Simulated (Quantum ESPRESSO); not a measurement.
# Band extrema and thermoelectric coefficients of CdF2, part 4 of 7

How do electrons and holes move in CdF2? Find the band edges, their curvature and the transport coefficients against doping.

Quantum ESPRESSO 7.5; DFT LDA, scalar-relativistic, plane waves, GBRV ultrasoft pseudopotentials.

So far, gap on the ground-state mesh (eV): step 2 (a first look on a coarse mesh) 2.78; step 3 (relaxing cell and atoms, occupations fixed, SCF threshold …) 2.93. The relaxed cell has a = 5.307 Å (conventional setting).

### Step 5. Bands over the whole zone

Transport needs the bands over the whole zone. They are solved at fixed density on 18×18×18 points, with empty bands.

File nscf.in:

```
&control
  verbosity = 'high'
   calculation = 'nscf'
   prefix = 'x'
   outdir = './tmp'
   pseudo_dir = './pseudo'
/
&system
  nbnd = 22
   ibrav = 0
   nat = 3
   ntyp = 2
   ecutwfc = 45.0
   ecutrho = 270.0
   occupations = 'fixed'
/
&electrons
  diago_full_acc = .true.
  diago_thr_init = 1.0d-9
   conv_thr = 1.0d-12
   mixing_beta = 0.7
   electron_maxstep = 100
/
ATOMIC_SPECIES
 Cd    112.4140  Cd.upf
 F      18.9984  F.upf
CELL_PARAMETERS angstrom
     0.000000000    2.653749197    2.653749197
     2.653749197    0.000000000    2.653749197
     2.653749197    2.653749197    0.000000000
ATOMIC_POSITIONS crystal
 Cd     0.000000000   0.000000000   0.000000000
 F      0.250000000   0.250000000   0.250000000
 F      0.750000000   0.750000000   0.750000000
K_POINTS automatic
 18 18 18 0 0 0
```

The run is started by

```bash
$ OMP_NUM_THREADS=1 mpirun -n 4 pw.x -nk 4 -in nscf.in > nscf.out
```

The program printed:

```text
[banner, memory and clock lines left out]
Program PWSCF v.7.5

     Atomic positions and unit cell read from directory:
     ./tmp/x.save/

     Message from routine setup:
     using ibrav=0 with symmetry is DISCOURAGED, use correct ibrav instead

     G-vector sticks info

     bravais-lattice index     =            0
     lattice parameter (alat)  =       7.0921  a.u.
     unit-cell volume          =     252.2355 (a.u.)^3
     number of atoms/cell      =            3
     number of atomic types    =            2
     number of electrons       =        26.00
     number of Kohn-Sham states=           22
     kinetic-energy cutoff     =      45.0000  Ry
     charge density cutoff     =     270.0000  Ry
     Exchange-correlation=  SLA  PZ   NOGX NOGC
                           (   1   1   0   0   0   0   0)

     celldm(1)=   7.092082  celldm(2)=   0.000000  celldm(3)=   0.000000
     celldm(4)=   0.000000  celldm(5)=   0.000000  celldm(6)=   0.000000

     crystal axes: (cart. coord. in units of alat)
               a(1) = (   0.000000   0.707107   0.707107 )
               a(2) = (   0.707107   0.000000   0.707107 )
               a(3) = (   0.707107   0.707107   0.000000 )

     reciprocal axes: (cart. coord. in units 2 pi/alat)
               b(1) = ( -0.707107  0.707107  0.707107 )
               b(2) = (  0.707107 -0.707107  0.707107 )
               b(3) = (  0.707107  0.707107 -0.707107 )

     PseudoPot. # 1 for Cd read from file:
     ./pseudo/Cd.upf
     Pseudo is Ultrasoft + core correction, Zval = 12.0
     Using radial grid of  889 points,  6 beta functions with:
                l(1) =   0
                l(2) =   0
                l(3) =   1
                l(4) =   1
                l(5) =   2
                l(6) =   2
     Q(r) pseudized with  6 coefficients,  rinner =    1.000   1.000   1.000
                                                       1.000   1.000

     PseudoPot. # 2 for F  read from file:
     ./pseudo/F.upf
     Pseudo is Ultrasoft, Zval =  7.0
     Using radial grid of  799 points,  4 beta functions with:
                l(1) =   0
                l(2) =   0
                l(3) =   1
                l(4) =   1
     Q(r) pseudized with  8 coefficients,  rinner =    0.950   0.950   0.950

     atomic species   valence    mass     pseudopotential
     Cd               12.00   112.41400     Cd( 1.00)
     F                 7.00    18.99840     F ( 1.00)

     48 Sym. Ops., with inversion, found

   Cartesian axes

     site n.     atom                  positions (alat units)
         1        Cd     tau(   1) = (   0.0000000   0.0000000   0.0000000  )
         2        F      tau(   2) = (   0.3535534   0.3535534   0.3535534  )
         3        F      tau(   3) = (   1.0606602   1.0606602   1.0606602  )

   Crystallographic axes

     site n.     atom                  positions (cryst. coord.)
         1        Cd     tau(   1) = (  0.0000000  0.0000000  0.0000000  )
         2        F      tau(   2) = (  0.2500000  0.2500000  0.2500000  )
         3        F      tau(   3) = (  0.7500000  0.7500000  0.7500000  )

     number of k points=   195
                       cart. coord. in units 2pi/alat
        k(    1) = (   0.0000000   0.0000000   0.0000000), wk =   0.0003429
        k(    2) = (   0.0392837   0.0392837  -0.0392837), wk =   0.0027435
        k(    3) = (   0.0785674   0.0785674  -0.0785674), wk =   0.0027435
        k(    4) = (   0.1178511   0.1178511  -0.1178511), wk =   0.0027435
        k(    5) = (   0.1571348   0.1571348  -0.1571348), wk =   0.0027435
        k(    6) = (   0.1964186   0.1964186  -0.1964186), wk =   0.0027435
        [...]

                       cryst. coord.
        k(    1) = (   0.0000000   0.0000000   0.0000000), wk =   0.0003429
        k(    2) = (  -0.0000000  -0.0000000   0.0555556), wk =   0.0027435
        k(    3) = (  -0.0000000  -0.0000000   0.1111111), wk =   0.0027435
        k(    4) = (   0.0000000   0.0000000   0.1666667), wk =   0.0027435
        k(    5) = (  -0.0000000  -0.0000000   0.2222222), wk =   0.0027435
        k(    6) = (  -0.0000000  -0.0000000   0.2777778), wk =   0.0027435
        [...]

     Dense  grid:    18883 G-vectors     FFT dimensions: (  40,  40,  40)

     Smooth grid:    10177 G-vectors     FFT dimensions: (  32,  32,  32)

     Dynamical RAM for                 wfc:       0.43 MB

     Dynamical RAM for     wfc (w. buffer):       0.43 MB

     Dynamical RAM for           str. fact:       0.58 MB

     Dynamical RAM for           local pot:       0.00 MB

     Dynamical RAM for          nlocal pot:       0.67 MB

     Dynamical RAM for                qrad:       2.64 MB

     Dynamical RAM for          rho,v,vnew:       2.33 MB

     Dynamical RAM for           G-vectors:       1.16 MB

     Dynamical RAM for          h,s,v(r/c):       0.09 MB

     Dynamical RAM for          <psi|beta>:       0.01 MB

     Dynamical RAM for                 psi:       0.86 MB

     Dynamical RAM for                hpsi:       0.86 MB

     Dynamical RAM for                spsi:       0.86 MB

     Dynamical RAM for      wfcinit/wfcrot:       0.87 MB

     Dynamical RAM for           addusdens:      13.76 MB

     The potential is recalculated from file :
     ./tmp/x.save/charge-density

     negative rho (up, down):  2.076E-02 0.000E+00
     Starting wfcs are   17 randomized atomic wfcs +    5 random wfcs

     Band Structure Calculation
     Davidson diagonalization with overlap

     Computing kpt #:     1  of    49 on this pool

     Computing kpt #:     2  of    49 on this pool

     Computing kpt #:     3  of    49 on this pool

     Computing kpt #:     4  of    49 on this pool

     Computing kpt #:     5  of    49 on this pool

     Computing kpt #:     6  of    49 on this pool

     Computing kpt #:     7  of    49 on this pool

     Computing kpt #:     8  of    49 on this pool

     Computing kpt #:     9  of    49 on this pool

     Computing kpt #:    10  of    49 on this pool

     Computing kpt #:    11  of    49 on this pool

     Computing kpt #:    12  of    49 on this pool

     Computing kpt #:    13  of    49 on this pool

     Computing kpt #:    14  of    49 on this pool

     Computing kpt #:    15  of    49 on this pool

     Computing kpt #:    16  of    49 on this pool

[...]
Computing kpt #:    42  of    49 on this pool

     Computing kpt #:    43  of    49 on this pool

     Computing kpt #:    44  of    49 on this pool

     Computing kpt #:    45  of    49 on this pool

     Computing kpt #:    46  of    49 on this pool

     Computing kpt #:    47  of    49 on this pool

     Computing kpt #:    48  of    49 on this pool

     Computing kpt #:    49  of    49 on this pool

     ethr =  1.00E-09,  avg # of iterations = 43.7

     End of band structure calculation

          k = 0.0000 0.0000 0.0000 (  1243 PWs)   bands (ev):

   -15.7672 -14.4531  -0.7940  -0.7940  -0.7940   0.7128   0.7128   3.8320
     3.8320   3.8320   4.6028   4.6028   4.6028   7.9056  17.4604  17.4604
    17.4604  22.4668  24.9564  24.9564  28.7026  28.7026

          k = 0.0393 0.0393-0.0393 (  1273 PWs)   bands (ev):

   -15.7553 -14.4637  -0.7800  -0.7800  -0.7558   0.7069   0.7069   3.7123
     3.8145   3.8145   4.5818   4.5996   4.5996   8.0378  17.2864  17.5120
    17.5120  22.7225  24.8575  24.8575  28.6761  28.6930

          k = 0.0786 0.0786-0.0786 (  1279 PWs)   bands (ev):

   -15.7205 -14.4946  -0.7398  -0.7398  -0.6433   0.6915   0.6915   3.4224
     3.7599   3.7599   4.4845   4.5934   4.5934   8.4029  16.8614  17.6631
    17.6631  23.3503  24.6081  24.6081  28.4731  28.6684

          k = 0.1179 0.1179-0.1179 (  1291 PWs)   bands (ev):

   -15.6645 -14.5440  -0.6784  -0.6784  -0.4629   0.6732   0.6732   3.0655
     3.6642   3.6642   4.2847   4.5911   4.5911   8.9323  16.3410  17.9017
    17.9017  24.0475  24.2951  24.2951  28.0208  28.6308

     [... levels at further points cut ...]
          k =-0.7071 0.3143-0.0000 (  1278 PWs)   bands (ev):

   -15.0775 -15.0220  -0.2334   0.2100   0.3787   0.4929   0.5725   1.3684
     2.2843   3.0715   3.5828   4.2450   4.9905  13.1392  16.1809  16.2897
    17.0484  21.1720  24.3341  26.0249  26.1677  29.7712

     highest occupied, lowest unoccupied level (ev):     4.9905    7.9056

     XML data file, pseudopotentials, collected wavefunctions
```

Elapsed: 19 s, on 4 MPI ranks of Arm Neoverse V1, shared host; peak memory 0.08 GiB; 74 s of CPU time.

Numbers from this step:

| Item | Value |
| --- | --- |
| gap on the band mesh | 2.915 eV |

### Step 6. Bands along a path

The levels are followed along a path through the zone.

A path through the symmetry points, for the eye.

bands.in, as its differences from nscf.in of step 5:

```diff
@@ -2,3 +2,3 @@
   verbosity = 'high'
-   calculation = 'nscf'
+   calculation = 'bands'
    prefix = 'x'
@@ -34,3 +34,12 @@
  F      0.750000000   0.750000000   0.750000000
-K_POINTS automatic
- 18 18 18 0 0 0
+K_POINTS crystal
+ 50
+   0.000000000  0.000000000  0.000000000 1
+   0.062500000  0.000000000  0.062500000 1
+   0.125000000  0.000000000  0.125000000 1
+   0.187500000  0.000000000  0.187500000 1
+   0.250000000  0.000000000  0.250000000 1
+   0.312500000  0.000000000  0.312500000 1
+   0.375000000  0.000000000  0.375000000 1
+   0.437500000  0.000000000  0.437500000 1
+      [... 42 more points cut here ...]
```

The run is started by

```bash
$ OMP_NUM_THREADS=1 mpirun -n 4 pw.x -nk 4 -in bands.in > bands.out
```

The program printed:

```text
[banner, memory and clock lines left out]
Program PWSCF v.7.5

     Atomic positions and unit cell read from directory:
     ./tmp/x.save/

     Message from routine setup:
     using ibrav=0 with symmetry is DISCOURAGED, use correct ibrav instead

     G-vector sticks info

     bravais-lattice index     =            0
     lattice parameter (alat)  =       7.0921  a.u.
     unit-cell volume          =     252.2355 (a.u.)^3
     number of atoms/cell      =            3
     number of atomic types    =            2
     number of electrons       =        26.00
     number of Kohn-Sham states=           22
     kinetic-energy cutoff     =      45.0000  Ry
     charge density cutoff     =     270.0000  Ry
     Exchange-correlation=  SLA  PZ   NOGX NOGC
                           (   1   1   0   0   0   0   0)

     celldm(1)=   7.092082  celldm(2)=   0.000000  celldm(3)=   0.000000
     celldm(4)=   0.000000  celldm(5)=   0.000000  celldm(6)=   0.000000

     crystal axes: (cart. coord. in units of alat)
               a(1) = (   0.000000   0.707107   0.707107 )
               a(2) = (   0.707107   0.000000   0.707107 )
               a(3) = (   0.707107   0.707107   0.000000 )

     reciprocal axes: (cart. coord. in units 2 pi/alat)
               b(1) = ( -0.707107  0.707107  0.707107 )
               b(2) = (  0.707107 -0.707107  0.707107 )
               b(3) = (  0.707107  0.707107 -0.707107 )

     PseudoPot. # 1 for Cd read from file:
     ./pseudo/Cd.upf
     Pseudo is Ultrasoft + core correction, Zval = 12.0
     Using radial grid of  889 points,  6 beta functions with:
                l(1) =   0
                l(2) =   0
                l(3) =   1
                l(4) =   1
                l(5) =   2
                l(6) =   2
     Q(r) pseudized with  6 coefficients,  rinner =    1.000   1.000   1.000
                                                       1.000   1.000

     PseudoPot. # 2 for F  read from file:
     ./pseudo/F.upf
     Pseudo is Ultrasoft, Zval =  7.0
     Using radial grid of  799 points,  4 beta functions with:
                l(1) =   0
                l(2) =   0
                l(3) =   1
                l(4) =   1
     Q(r) pseudized with  8 coefficients,  rinner =    0.950   0.950   0.950

     atomic species   valence    mass     pseudopotential
     Cd               12.00   112.41400     Cd( 1.00)
     F                 7.00    18.99840     F ( 1.00)

     48 Sym. Ops., with inversion, found

   Cartesian axes

     site n.     atom                  positions (alat units)
         1        Cd     tau(   1) = (   0.0000000   0.0000000   0.0000000  )
         2        F      tau(   2) = (   0.3535534   0.3535534   0.3535534  )
         3        F      tau(   3) = (   1.0606602   1.0606602   1.0606602  )

   Crystallographic axes

     site n.     atom                  positions (cryst. coord.)
         1        Cd     tau(   1) = (  0.0000000  0.0000000  0.0000000  )
         2        F      tau(   2) = (  0.2500000  0.2500000  0.2500000  )
         3        F      tau(   3) = (  0.7500000  0.7500000  0.7500000  )

     number of k points=    50
                       cart. coord. in units 2pi/alat
        k(    1) = (   0.0000000   0.0000000   0.0000000), wk =   0.0400000
        k(    2) = (   0.0000000   0.0883883   0.0000000), wk =   0.0400000
        k(    3) = (   0.0000000   0.1767767   0.0000000), wk =   0.0400000
        k(    4) = (  -0.0000000   0.2651650   0.0000000), wk =   0.0400000
        k(    5) = (   0.0000000   0.3535534   0.0000000), wk =   0.0400000
        k(    6) = (   0.0000000   0.4419417  -0.0000000), wk =   0.0400000
        [...]

                       cryst. coord.
        k(    1) = (   0.0000000   0.0000000   0.0000000), wk =   0.0400000
        k(    2) = (   0.0625000   0.0000000   0.0625000), wk =   0.0400000
        k(    3) = (   0.1250000   0.0000000   0.1250000), wk =   0.0400000
        k(    4) = (   0.1875000   0.0000000   0.1875000), wk =   0.0400000
        k(    5) = (   0.2500000   0.0000000   0.2500000), wk =   0.0400000
        k(    6) = (   0.3125000   0.0000000   0.3125000), wk =   0.0400000
        [...]

     Dense  grid:    18883 G-vectors     FFT dimensions: (  40,  40,  40)

     Smooth grid:    10177 G-vectors     FFT dimensions: (  32,  32,  32)

     Dynamical RAM for                 wfc:       0.43 MB

     Dynamical RAM for     wfc (w. buffer):       0.43 MB

     Dynamical RAM for           str. fact:       0.58 MB

     Dynamical RAM for           local pot:       0.00 MB

     Dynamical RAM for          nlocal pot:       0.67 MB

     Dynamical RAM for                qrad:       2.64 MB

     Dynamical RAM for          rho,v,vnew:       2.33 MB

     Dynamical RAM for           G-vectors:       1.16 MB

     Dynamical RAM for          h,s,v(r/c):       0.09 MB

     Dynamical RAM for          <psi|beta>:       0.01 MB

     Dynamical RAM for                 psi:       0.86 MB

     Dynamical RAM for                hpsi:       0.86 MB

     Dynamical RAM for                spsi:       0.86 MB

     Dynamical RAM for      wfcinit/wfcrot:       0.87 MB

     Dynamical RAM for           addusdens:      13.76 MB

     The potential is recalculated from file :
     ./tmp/x.save/charge-density

     negative rho (up, down):  2.076E-02 0.000E+00
     Starting wfcs are   17 randomized atomic wfcs +    5 random wfcs

     Band Structure Calculation
     Davidson diagonalization with overlap

     Computing kpt #:     1  of    13 on this pool

     Computing kpt #:     2  of    13 on this pool

     Computing kpt #:     3  of    13 on this pool

     Computing kpt #:     4  of    13 on this pool

     Computing kpt #:     5  of    13 on this pool

     Computing kpt #:     6  of    13 on this pool

     Computing kpt #:     7  of    13 on this pool

     Computing kpt #:     8  of    13 on this pool

     Computing kpt #:     9  of    13 on this pool

     Computing kpt #:    10  of    13 on this pool

     Computing kpt #:    11  of    13 on this pool

     Computing kpt #:    12  of    13 on this pool

     Computing kpt #:    13  of    13 on this pool

     ethr =  1.00E-09,  avg # of iterations = 40.6

     End of band structure calculation

          k = 0.0000 0.0000 0.0000 (  1243 PWs)   bands (ev):

   -15.7672 -14.4531  -0.7940  -0.7940  -0.7940   0.7128   0.7128   3.8320
     3.8320   3.8320   4.6028   4.6028   4.6028   7.9056  17.4604  17.4604
    17.4604  22.4668  24.9564  24.9564  28.7026  28.7026

          k = 0.0000 0.0884 0.0000 (  1287 PWs)   bands (ev):

   -15.7473 -14.4707  -0.7701  -0.7701  -0.7299   0.6862   0.7181   3.6545
     3.7876   3.7876   4.5894   4.5894   4.5971   8.1223  17.1866  17.5415
    17.5415  22.8716  24.6344  24.9799  28.5228  28.7533

          k = 0.0000 0.1768 0.0000 (  1299 PWs)   bands (ev):

   -15.6901 -14.5203  -0.6983  -0.6983  -0.5456   0.5989   0.7333   3.2351
     3.6353   3.6353   4.5769   4.5769   4.5799   8.6739  16.5839  17.7676
    17.7676  23.1344  24.6205  25.0501  28.0295  28.8692

          k =-0.0000 0.2652 0.0000 (  1303 PWs)   bands (ev):

   -15.6029 -14.5931  -0.5783  -0.5783  -0.2638   0.4333   0.7560   2.7663
     3.3586   3.3586   4.5506   4.6034   4.6034   9.4063  15.9388  18.0922
    18.0922  22.0830  25.1651  26.0802  27.3337  28.8093

     [... levels at further points cut ...]
          k = 0.0000 0.7071 0.0000 (  1298 PWs)   bands (ev):

   -15.2062 -14.8862  -0.6897   0.3712   0.3712   0.8541   1.0606   1.6599
     1.6599   1.8410   4.3444   4.8957   4.8957  13.0607  14.5516  16.5655
    19.2842  19.2842  24.7012  25.8726  28.0747  28.0747

     XML data file, pseudopotentials, collected wavefunctions
```

Elapsed: 5.3 s, on 4 MPI ranks; peak memory 0.08 GiB.

The electronic bands at the labelled points (eV, zero at the Fermi or highest occupied level of the dense run; v1 is the highest filled band, c1 the lowest empty one):

```
    point     v4     v3     v2     v1    c1
        Γ  -1.16  -0.39  -0.39  -0.39  2.92
  halfway  -2.00  -0.48  -0.32  -0.32  5.24
        X  -3.15  -0.65  -0.10  -0.10  8.07
  halfway  -2.85  -0.71  -0.26  -0.12  8.09
        U  -2.42  -1.11  -0.42  -0.19  8.03
jump to K  -2.42  -1.11  -0.42  -0.19  8.03
  halfway  -1.60  -1.14  -0.45  -0.38  5.56
        Γ  -1.16  -0.39  -0.39  -0.39  2.92
  halfway  -1.54  -1.16  -0.39  -0.39  4.90
        L  -2.11  -2.11  -0.33  -0.33  7.24
  halfway  -2.12  -1.65  -0.51  -0.22  7.62
        W  -1.66  -1.66  -0.75   0.00  8.15
  halfway  -2.74  -0.70  -0.59  -0.04  8.11
        X  -3.15  -0.65  -0.10  -0.10  8.07
```

On this path the gap is indirect, 2.91 eV, with the valence top at W and the conduction bottom at Γ. The least direct gap is 3.30 eV.

(Part 4 of 7 ends here.)

[Launcher and loader lines and one remark on files are left out of these logs.]

[Logs are printed without paths, hosts, clocks, repeated set-up lines and the standing remarks that a program may print on its own settings, such as how far it seeks lower states.]

[Hosts, paths, dates, database ids (printed as entryN), source tags and the programs' standing remarks are cut or masked in the printed files.]
